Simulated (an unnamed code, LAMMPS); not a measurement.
**How settings change the result for ionic liquid MMIM+ methanesulfonate with water at 350 K (132 atoms)**

Aim: see how far forces, energy, pressure and gap of ionic liquid MMIM+ methanesulfonate with water at 350 K (132 atoms) move when the settings change, and what each change costs. A setting counts as converged where the r.m.s. difference of forces stays under 1 % of the r.m.s. force.

Method: Kohn-Sham DFT, PBE+D4, PAW (set soft_2), plane waves, in the unnamed code.

Report form: the programs' logs are mostly left out.

## 1. Starting point

The cell holds 132 atoms: 30 C, 10 N, 68 H, 5 S and 19 O. Cell: a = 11.116 Å, b = 11.116 Å, c = 11.116 Å, α = 90.0°, β = 90.0°, γ = 90.0°. 5 MMIM+, 5 methanesulfonate, 4 H2O placed at random, at 1.25 g/cm³; overlaps pushed apart, then 10 ps at 700 K with MMFF94 bonds, angles, torsions, charges and radii (Halgren, J. Comput. Chem. 17, 490 (1996)) in harmonic and 12-6 forms; SPC/E water (Berendsen, Grigera and Straatsma, J. Phys. Chem. 91, 6269 (1987)); charges of ions scaled by 0.8. Snapshot after 30 ps at 350 K and fixed volume.

What the set-up can't give: The network of contacts between molecules at the start is that of the classical potential that made the cell, and needn't be the one that DFT or experiment would give. The density was typed from a rule of thumb and may lie off the real one at this temperature. Sampling is at Γ alone, for a cell whose shortest periodic width is 11 Å.

## 2. The classical run that made the cell

A classical potential supplies the starting structure, since it reaches far longer times than DFT.

This step: classical MD, MMFF94 bonds, angles, torsions, charges and radii (Halgren, J. Comput. Chem. 17, 490 (1996)) in harmonic and 12-6 forms; SPC/E water (Berendsen, Grigera and Straatsma, J. Phys. Chem. 91, 6269 (1987)); charges of ions scaled by 0.8 (LAMMPS 22 Jul 2025 - Update 4).

in.lmp reads:

```
# ionic liquid MMIM+ methanesulfonate with water
units real
atom_style full
boundary p p p
bond_style harmonic
angle_style harmonic
dihedral_style opls
improper_style harmonic
special_bonds lj 0 0 0.5 coul 0 0 0.75
read_data data.lmp
neigh_modify delay 0 every 1 check yes one 4000
comm_modify cutoff 12.0
timestep 0.5
thermo_style custom step time temp pe press density
thermo_modify norm yes
# push overlapping molecules apart
pair_style soft 2.6
pair_coeff * * 0.0
variable a equal ramp(1,60)
fix ad all adapt 1 pair soft a * * v_a
velocity all create 700 599228 mom yes dist gaussian
fix lim all nve/limit 0.03
fix lan all langevin 700 700 50 599229 zero yes
thermo 1000
run 3000 post no
unfix ad
pair_style lj/cut/coul/long 9.0
pair_modify mix arithmetic tail yes
pair_coeff 1 1 0.0678 3.3680   # C
pair_coeff 2 2 0.0721 3.1460   # N
pair_coeff 3 3 0.0678 3.5860   # C
pair_coeff 4 4 0.0678 3.3270   # C
pair_coeff 5 5 0.0216 2.5400   # H
pair_coeff 6 6 0.2681 3.4180   # S
# [... 22 lines left out ...]
compute msd all msd com yes
thermo 7500
fix md all nvt temp 350 350 100
run 30000 post no
print "== T350: mean square displacement over the hold $(c_msd[4]:%.2f) A^2"
unfix md
uncompute msd
write_dump all custom T350.dump id type xs ys zs modify sort id
```

On the command line:

```console
$ lmp -in in.lmp -log none -nocite
```

The input also reads data.lmp (atoms, bonds and types; not printed here).

## 3. Plane-wave single point

The first run fixes the reference, at a cutoff of 420 eV.

input.yaml reads:

```yaml
crystal:
  lattice:
    - [11.11631, 0.0, 0.0]
    - [0.0, 11.11631, 0.0]
    - [0.0, 0.0, 11.11631]
  atoms:
    - { symbol: C, position: [0.33532, 0.11077, 0.99938] }
    - { symbol: "N", position: [0.36487, 0.0305, 0.09777] }
    - { symbol: C, position: [0.41518, 0.91536, 0.08473] }
    - { symbol: C, position: [0.43953, 0.8786, 0.20234] }
    - { symbol: "N", position: [0.38873, 0.96651, 0.27861] }
    - { symbol: C, position: [0.38456, 0.94592, 0.40237] }
    - { symbol: C, position: [0.35285, 0.05913, 0.21618] }
    - { symbol: H, position: [0.41148, 0.16202, 0.9726] }
    - { symbol: H, position: [0.26452, 0.16842, 0.03936] }
    - { symbol: H, position: [0.29901, 0.04936, 0.92812] }
    - { symbol: H, position: [0.43129, 0.88619, 0.99629] }
    - { symbol: H, position: [0.46461, 0.79868, 0.24352] }
    - { symbol: H, position: [0.29757, 0.96522, 0.44252] }
    - { symbol: H, position: [0.3971, 0.85081, 0.43222] }
    - { symbol: H, position: [0.44246, 0.01034, 0.44524] }
    - { symbol: H, position: [0.31592, 0.14289, 0.2542] }
    - { symbol: C, position: [0.5515, 0.62929, 0.5532] }
    - { symbol: "N", position: [0.66487, 0.61845, 0.62128] }
    - { symbol: C, position: [0.75972, 0.69706, 0.60629] }
    - { symbol: C, position: [0.85157, 0.64638, 0.67197] }
    - { symbol: "N", position: [0.81299, 0.53436, 0.70915] }
    - { symbol: C, position: [0.88746, 0.44789, 0.77472] }
    - { symbol: C, position: [0.70032, 0.51856, 0.67138] }
    - { symbol: H, position: [0.53247, 0.7172, 0.51235] }
    - { symbol: H, position: [0.47658, 0.60155, 0.60194] }
    - { symbol: H, position: [0.56272, 0.56549, 0.47694] }
    - { symbol: H, position: [0.74718, 0.76912, 0.53944] }
    - { symbol: H, position: [0.93875, 0.66723, 0.68644] }
    - { symbol: H, position: [0.88685, 0.47816, 0.86341] }
    - { symbol: H, position: [0.85803, 0.35773, 0.75469] }
    - { symbol: H, position: [0.9844, 0.46145, 0.73823] }
    - { symbol: H, position: [0.63767, 0.4489, 0.69508] }
    [... 94 atom lines left out ...]
    - { symbol: O, position: [0.63372, 0.42723, 0.0078] }
    - { symbol: H, position: [0.5742, 0.39557, 0.94824] }
    - { symbol: H, position: [0.58996, 0.46439, 0.07706] }
    - { symbol: O, position: [0.3106, 0.95133, 0.68752] }
    - { symbol: H, position: [0.2245, 0.97305, 0.67314] }
    - { symbol: H, position: [0.36098, 0.02584, 0.68601] }
kpoints:
  mp_grid: { grid: [1, 1, 1] }
hamiltonian:
  xc: pbe
  dispersion: d4
scf:
  occupations: { method: fixed }
output:
  forces: true
  stress: true
  populations: true
  dos:
    method: { smearing: { sigma: 0.1 } }
    de: 0.1
    projected: { site_lists: { C: [C], H: [H], "N": ["N"], O: [O], S: [S] } }
  eigenvalues: true
  write_density: true
  write_potential: true
  volumetric_format: npy
  elf: true
```

On the command line:

```console
$ dft run input.yaml --threads 8 --pin off --max-ram 15872MiB --backend cpu --events-out ev --progress --plain --runs-dir out
```

It took 7.3 s on 8 threads of Intel Xeon Platinum 8488C (Sapphire Rapids), shared host; peak memory 1.7 GiB.

The run gave:

* free energy: -27743.2985 eV
* free energy per atom: -210.1765 eV/atom
* SCF cycles: 10
* pressure: 2.839 GPa
* r.m.s. force component: 1.096 eV/Å
* longest force: 5.765 eV/Å
* Fermi energy: 0.5724 eV
* gap (highest filled to lowest empty level): 2.908 eV
* spilling of the projection: 0.01735

The r.m.s. force component of 1.1 eV/Å and the pressure of 2.8 GPa set the scale for the differences below.

## 4. Cutoff 350 eV

A lower cutoff means fewer plane waves; the question is what that does to the forces. It goes from 420 to 350 eV.

input.yaml: that of step 3 with these lines changed.

```diff
@@ -23,5 +23,3 @@
   eigenvalues: true
-  write_density: true
-  write_potential: true
-  volumetric_format: npy
-  elf: true
+basis:
+  ecutwfc: "350 eV"
```

Run time: 5.8 s. Hardware: 8 threads; peak memory 1.5 GiB; 39 s of CPU time.

The program notes that the cutoff lies under the one recommended for these potentials.

Forces differ from the reference by 21 meV/Å r.m.s., 1.9 % of their size, over a tolerance of 1 %; the energy by +30 meV/atom, the pressure by +0.14 GPa and the gap by +0.0052 eV.

## 5. Support functions high

The cell is solved in localised support functions. Besides, the program derives a nominal cutoff of 631 eV for this run, against the reference's 420.

This step: Kohn-Sham DFT, PBE+D4, PAW (set soft_2), localised support functions (high) (unnamed code).

input.yaml, the sections that differ from step 4:

```yaml
scf:
  occupations: { method: fixed }
  eigensolver: { kind: { support_functions: { accuracy: high } } }
  max_iter: 150
output:
  forces: true
  stress: true
  populations: true
  dos:
    method: { smearing: { sigma: 0.08 } }
    de: 0.1
    projected: { site_lists: { C: [C], H: [H], "N": ["N"], O: [O], S: [S] } }
  eigenvalues: true
# crystal, kpoints, hamiltonian: as in step 4
# basis: removed
```

Run time: 2.7 min. Hardware: 8 threads; peak memory 8.7 GiB.

The program notes that the band table was not solved further than the SCF left it and it switched symmetry off.

Keys that differ from the reference: support_functions.accuracy = "high" and scf.max_iter = 150.

Forces differ from the reference by 5.8 meV/Å r.m.s., 0.53 % of their size, within a tolerance of 1 %; the energy by -4.1 meV/atom and the pressure by -0.037 GPa. It took 2.7 min and 19 cycles; the reference's time can't be set against it, since the two runs asked for unlike analyses.

## 6. Functional r2SCAN+D4 (500 eV)

The meta-GGA r2SCAN uses the kinetic energy density as well as the density and its gradient. Besides, the parameters of the dispersion term change with the functional and the cutoff goes from 420 to 500 eV.

This step: Kohn-Sham DFT, r2SCAN+D4, PAW (set soft_2), plane waves (unnamed code).

input.yaml, the sections that differ from step 5:

```yaml
hamiltonian:
  xc: r2scan
  dispersion: d4
scf:
  occupations: { method: fixed }
output:
  forces: true
  stress: true
  populations: true
  dos:
    method: { smearing: { sigma: 0.1 } }
    de: 0.1
    projected: { site_lists: { C: [C], H: [H], "N": ["N"], O: [O], S: [S] } }
  eigenvalues: true
# crystal, kpoints: as in step 5
```

The job ended after 19 s (8 threads; peak memory 4.1 GiB; 2.2 min of CPU time).

Forces differ from the reference by 207 meV/Å r.m.s., 19 % of their size; the pressure by -2.2 GPa and the gap by +0.49 eV. It took 19 s and 10 cycles; the reference's time can't be set against it, since the two runs asked for unlike analyses.

## 7. Functional PBE0+D4

PBE0 mixes in a quarter of exact exchange at all ranges. Besides, the parameters of the dispersion term change with the functional.

This step: Kohn-Sham DFT, PBE0+D4, PAW (set soft_2), plane waves (unnamed code).

input.yaml: that of step 6 with these lines changed.

```diff
@@ -10,3 +10,3 @@
 hamiltonian:
-  xc: r2scan
+  xc: pbe0
   dispersion: d4
@@ -19,3 +19,3 @@
   dos:
-    method: { smearing: { sigma: 0.1 } }
+    method: { smearing: { sigma: 0.08 } }
     de: 0.1
```

It took 72 s on 8 threads; peak memory 3.7 GiB.

The program notes that the exchange threshold is loose for the stress and the SCF threshold is loose for the stress.

Forces differ from the reference by 311 meV/Å r.m.s., 28 % of their size; the pressure by -3.2 GPa and the gap by +2.6 eV. It took 72 s and 19 cycles; the reference's time can't be set against it, since the two runs asked for unlike analyses.

## 8. Functional BLYP+D4

BLYP pairs Becke exchange with LYP correlation, a common choice for molecules and liquids; it tends to underbind solids. Besides, the parameters of the dispersion term change with the functional.

This step: Kohn-Sham DFT, BLYP+D4, PAW (set soft_2), plane waves (unnamed code).

input.yaml, the sections that differ from step 7:

```yaml
hamiltonian:
  xc: blyp
  dispersion: d4
output:
  forces: true
  stress: true
  populations: intrinsic
  dos:
    method: { smearing: { sigma: 0.1 } }
    de: 0.1
    projected: { site_lists: { C: [C], H: [H], "N": ["N"], O: [O], S: [S] } }
  eigenvalues: true
# crystal, kpoints, scf: as in step 7
```

Run time: 12 s. Hardware: 8 threads; peak memory 1.7 GiB.

Forces differ from the reference by 128 meV/Å r.m.s., 12 % of their size; the pressure by +0.11 GPa and the gap by +0.036 eV. It took 12 s and 17 cycles; the reference's time can't be set against it, since the two runs asked for unlike analyses.

## 9. Accuracy high

The program's preset is set to high. The cutoff stays at 420 eV, so this doesn't test the plane-wave basis.

This step: Kohn-Sham DFT, PBE+D4, PAW (set soft_2), plane waves (unnamed code).

input.yaml, the sections that differ from step 8:

```yaml
hamiltonian:
  xc: pbe
  dispersion: d4
output:
  forces: true
  stress: true
  populations: true
  dos:
    method: { smearing: { sigma: 0.15 } }
    de: 0.1
    projected: { site_lists: { C: [C], H: [H], "N": ["N"], O: [O], S: [S] } }
  eigenvalues: true
accuracy: high
# crystal, kpoints, scf: as in step 8
```

Wall time 6.8 s (8 threads); peak memory 1.9 GiB.

Forces differ from the reference by 0.015 meV/Å r.m.s., 0.0014 % of their size, well within a tolerance of 1 %.

## 10. Cost against change

Each row is set against the plane-wave reference (Kohn-Sham DFT, PBE+D4, PAW (set soft_2), plane waves; r.m.s. force component 1.10 eV/Å). Energies are set beside the reference only for runs with its functional, potentials and electron count. The program adds a Pulay correction for the finite basis to its stress, so pressure follows the cutoff otherwise than in a code without one. Times are for 8 threads of Intel Xeon Platinum 8488C (Sapphire Rapids), shared host. The reference's time includes ELF and grids, which some other runs skip.

```
                          run  Δ force, r.m.s. (meV/Å)  share of r.m.s. force (%)  Δ energy (meV/atom)  Δ pressure (GPa)  Δ gap (eV)  cycles     time  host memory (GiB)
                    reference                        -                          -                    -                 -           -      10    7.3 s                1.7
                cutoff 350 eV                     21.2                       1.93                 29.5             0.143      0.0052      10    5.8 s                1.5
       support functions high                     5.77                      0.526                -4.13           -0.0368     -6.0e-4      19  2.7 min                8.7
functional r2SCAN+D4 (500 eV)                      207                       18.9                    -             -2.22       0.491      10     19 s                4.1
           functional PBE0+D4                      311                       28.4                    -             -3.17        2.55      19     72 s                3.7
           functional BLYP+D4                      128                       11.7                    -             0.107      0.0356      17     12 s                1.7
                accuracy high                    0.015                     0.0014                    0                 0           0      13    6.8 s                1.9
```

[end of part 1 of 2]

[Logs are printed without paths, hosts, clocks, repeated set-up lines and the standing remarks that a program may print on its own settings, such as how far it seeks lower states.]

[Hosts, paths, dates, database ids (printed as entryN), source tags and the programs' standing remarks are cut or masked in the printed files.]

[The MMFF94 radii named for the starting cell were scaled by 0.96; in molecules described by MMFF94, hydrogen bound to N, O or S took a small fixed 12-6 site in their place.]
